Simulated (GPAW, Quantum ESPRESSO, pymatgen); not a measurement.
# How much do settings move the PBEsol cell of YRh2?

The experiment: a structure determination of YRh2 (Zeitschrift fuer Metallkunde 64 197 1973; from the Crystallography Open Database) gives coordinates of symmetry Fd-3m and, in the standard setting, a = 7.4980 Å; the temperature isn't stated. Of 2 other database entries left by a screen for date, conditions and known doubts (one for each paper, copies merged, outliers from papers on other subjects dropped), 1 agrees within 0.3 % on the edges; their volumes differ by -1.6 to -0.4 %. The calculations give a static lattice, without the thermal and zero-point expansion that the measured cell holds, so a cell somewhat smaller than measured can be the better one. The base settings aren't converged: a higher cutoff moves the PBEsol volume by +0.5 %. Before PBEsol is judged against this, how far do numerical settings move its result?

Main program and level: Quantum ESPRESSO 7.5; plane-wave DFT, scalar-relativistic, without spin-orbit coupling; levels PBEsol, program as each step says.

This is a report of a sequence of runs, with most program output left out.

## 1. Starting point

The structure is cubic, space group Fd-3m (No. 227). The conventional cell has a = 7.498 Å, b = 7.498 Å, c = 7.498 Å, α = 90.00°, β = 90.00°, γ = 90.00°. Nearest to Y lie 12 Rh at 3.11 Å and 4 Y at 3.25 Å. Rh has 6 Rh at 2.65 Å and 6 Y at 3.11 Å nearest. Farther neighbours are not listed.

## 2. PBEsol, the base run (Quantum ESPRESSO, GBRV 1.5 ultrasoft)

The work starts with PBEsol at the base settings of this series. The cutoff is 544 eV.

Input file pw.in:

```
&control
  calculation = 'vc-relax'
  pseudo_dir = './'
  outdir = './tmp'
  disk_io = 'none'
  tstress = .true.
  tprnfor = .true.
  forc_conv_thr = 3.89e-04
  etot_conv_thr = 1.0e-4
  nstep = 60
/
&system
  ibrav = 0
  nat = 6
  ntyp = 2
  ecutwfc = 40
  ecutrho = 240
  occupations = 'smearing'
  smearing = 'fd'
  degauss = 0.00367
/
&electrons
  conv_thr = 3.0e-08
  mixing_beta = 0.4
  electron_maxstep = 120
/
&ions
/
&cell
  press_conv_thr = 0.15
/
ATOMIC_SPECIES
  Y 88.906 y_pbesol_v1.4.uspp.F.UPF
  Rh 102.906 rh_pbesol_v1.4.uspp.F.UPF
CELL_PARAMETERS angstrom
  0.00000000 3.74900000 3.74900000
  3.74900000 0.00000000 3.74900000
  3.74900000 3.74900000 0.00000000
ATOMIC_POSITIONS crystal
  Y 0.00000000 0.00000000 0.00000000
  Y 0.25000000 0.25000000 0.25000000
  Rh 0.62500000 0.62500000 0.62500000
  Rh 0.12500000 0.62500000 0.62500000
  Rh 0.62500000 0.62500000 0.12500000
  Rh 0.62500000 0.12500000 0.62500000
K_POINTS automatic
  8 8 8 0 0 0
```

The run is started by

```console
$ OMP_NUM_THREADS=1 mpirun -n 4 pw.x -nk 4 -in pw.in > pw.x.log
```

Elapsed: 7.4 min, on 4 MPI ranks of AMD EPYC 7571, shared host; peak memory 0.73 GiB.

The steps of the relaxation:

```csv
step,energy less that of the first step (eV),largest force (eV/Å),volume (Å³)
1,0.0000,0.0000,105.38
2,-0.0388,0.0000,102.92
3,-0.0390,0.0000,102.70
4,-0.0390,0.0000,102.72
5,-0.0225,0.0000,102.72
```

```
conventional cell, symmetrised  before  after  change
                         a (Å)   7.498  7.434  -0.8 %
                         b (Å)   7.498  7.434  -0.8 %
                         c (Å)   7.498  7.434  -0.8 %
              volume (Å³/atom)   17.56  17.12  -2.5 %
```

Final coordinates:

```
Y Rh
1.0
     0.00000    3.71717    3.71717
     3.71717    0.00000    3.71717
     3.71717    3.71717    0.00000
Y Rh
2 4
Cartesian
  0.0000 0.0000 0.0000
  1.8586 1.8586 1.8586
  4.6465 4.6465 4.6465
  4.6465 2.7879 2.7879
  2.7879 2.7879 4.6465
  2.7879 4.6465 2.7879
```

Quantum ESPRESSO ends a cell relaxation with one calculation on a basis chosen anew, whose energy isn't comparable with those of the walk. The program keeps the symmetry of the start, so no distortion to lower symmetry was tested.

Conventional cell: a = 7.4343 Å (-0.85 %); volume 17.120 Å³ an atom.

The last calculation, on a fresh basis, leaves -0.35 GPa. That residue limits the comparison, and a cutoff test may show a larger error.

PBEsol: volume error -2.5 %.

## 3. PBEsol, k-mesh 4×4×4

This run takes the base input with another k-mesh, to see whether the cell has converged in Brillouin-zone sampling.

Changes to pw.in since step 2:

```diff
@@ -46,2 +46,2 @@
 K_POINTS automatic
-  8 8 8 0 0 0
+  4 4 4 0 0 0
```

Elapsed: 2.6 min, on 4 MPI ranks; peak memory 0.67 GiB.

Conventional cell: a = 7.4379 Å (-0.80 %); volume 17.145 Å³ an atom.

The last calculation, on a fresh basis, leaves -0.38 GPa. That residue limits the comparison, and a cutoff test may show a larger error.

PBEsol, k-mesh 4×4×4: volume error -2.4 %, against -2.5 % for PBEsol; the edges move by 0.05 % at most.

## 4. PBEsol, cutoff 735 eV

This run takes the base input with another plane-wave cutoff, for wavefunctions and density alike. Stress converges more slowly with the basis than energy does, so cells feel a low cutoff first.

Changes to pw.in since step 3:

```diff
@@ -15,4 +15,4 @@
   ntyp = 2
-  ecutwfc = 40
-  ecutrho = 240
+  ecutwfc = 54
+  ecutrho = 324
   occupations = 'smearing'
@@ -46,2 +46,2 @@
 K_POINTS automatic
-  4 4 4 0 0 0
+  8 8 8 0 0 0
```

Run time: 12 min. Hardware: 4 MPI ranks; peak memory 0.83 GiB; 48 min of CPU time.

Conventional cell: a = 7.4458 Å (-0.70 %); volume 17.200 Å³ an atom.

PBEsol, cutoff 735 eV: volume error -2.1 %, against -2.5 % for PBEsol; the edges move by 0.15 % at most.

## 5. PBEsol, cutoff 408 eV

Changes to pw.in since step 4:

```diff
@@ -15,4 +15,4 @@
   ntyp = 2
-  ecutwfc = 54
-  ecutrho = 324
+  ecutwfc = 30
+  ecutrho = 180
   occupations = 'smearing'
```

The job ended after 4.1 min (4 MPI ranks; peak memory 0.48 GiB).

Conventional cell: a = 7.1924 Å (-4.08 %); volume 15.503 Å³ an atom.

The last calculation, on a fresh basis, leaves -27.78 GPa. So large a residue means that the walk and the final basis disagree, and the cell can't be trusted at this setting.

PBEsol, cutoff 408 eV: volume error -11.7 %, against -2.5 % for PBEsol; the edges move by 3.25 % at most.

It is left out of the comparison.

## 6. PBEsol, k-mesh 10×10×10

Changes to pw.in since step 5:

```diff
@@ -15,4 +15,4 @@
   ntyp = 2
-  ecutwfc = 30
-  ecutrho = 180
+  ecutwfc = 40
+  ecutrho = 240
   occupations = 'smearing'
@@ -46,2 +46,2 @@
 K_POINTS automatic
-  8 8 8 0 0 0
+  10 10 10 0 0 0
```

Elapsed: 9.3 min, on 4 MPI ranks; peak memory 0.75 GiB.

Conventional cell: a = 7.4345 Å (-0.85 %); volume 17.122 Å³ an atom.

The last calculation, on a fresh basis, leaves -0.35 GPa. That residue limits the comparison, and a cutoff test may show a larger error.

PBEsol, k-mesh 10×10×10: volume error -2.5 %, against -2.5 % for PBEsol; the edges move by 0.00 % at most.

## 7. Side by side

```
                    run  Δa (%)  ΔV (%)  wall time
                 PBEsol   -0.85    -2.5    7.4 min
   PBEsol, k-mesh 4×4×4   -0.80    -2.4    2.6 min
  PBEsol, cutoff 735 eV   -0.70    -2.1     12 min
PBEsol, k-mesh 10×10×10   -0.85    -2.5    9.3 min
```

Quantum ESPRESSO times are on 4 MPI ranks of AMD EPYC 7571, shared host.

## 8. Results

- measured volume: 17.564 Å³ an atom
- PBEsol, base settings: 17.120 Å³ an atom (-2.5 %)
- range over the runs of the table: -2.5 to -2.1 %

In words: Among the runs of the table, settings move the PBEsol volume by 0.5 points at most (PBEsol, cutoff 735 eV) and single edges by 0.15 %, against a volume error of -2.5 % in the base run. A denser mesh and a higher cutoff move no edge by more than 0.16 %, so the base run isn't converged beyond that, and a plateau wasn't shown. Thermal and zero-point motion add to the measured volume, from a few tenths of a percent in stiff or open networks to a few percent in soft salts, soft metals and crystals of the lightest elements. A static lattice lacks it, so the fair target lies below the measured volume, by an amount that wasn't calculated. The other entries differ from the reference by up to 1.6 % in volume. The series held 11 more runs that this account leaves out, of which 2 used unsound settings on purpose and 2 others didn't finish. Their results may lie outside the ranges given here.

[Logs are printed without paths, hosts, clocks, repeated set-up lines and the standing remarks that a program may print on its own settings, such as how far it seeks lower states.]

[Hosts, paths, dates, database ids (printed as entryN), source tags and the programs' standing remarks are cut or masked in the printed files.]

[Quantum ESPRESSO's closing line is left out.]
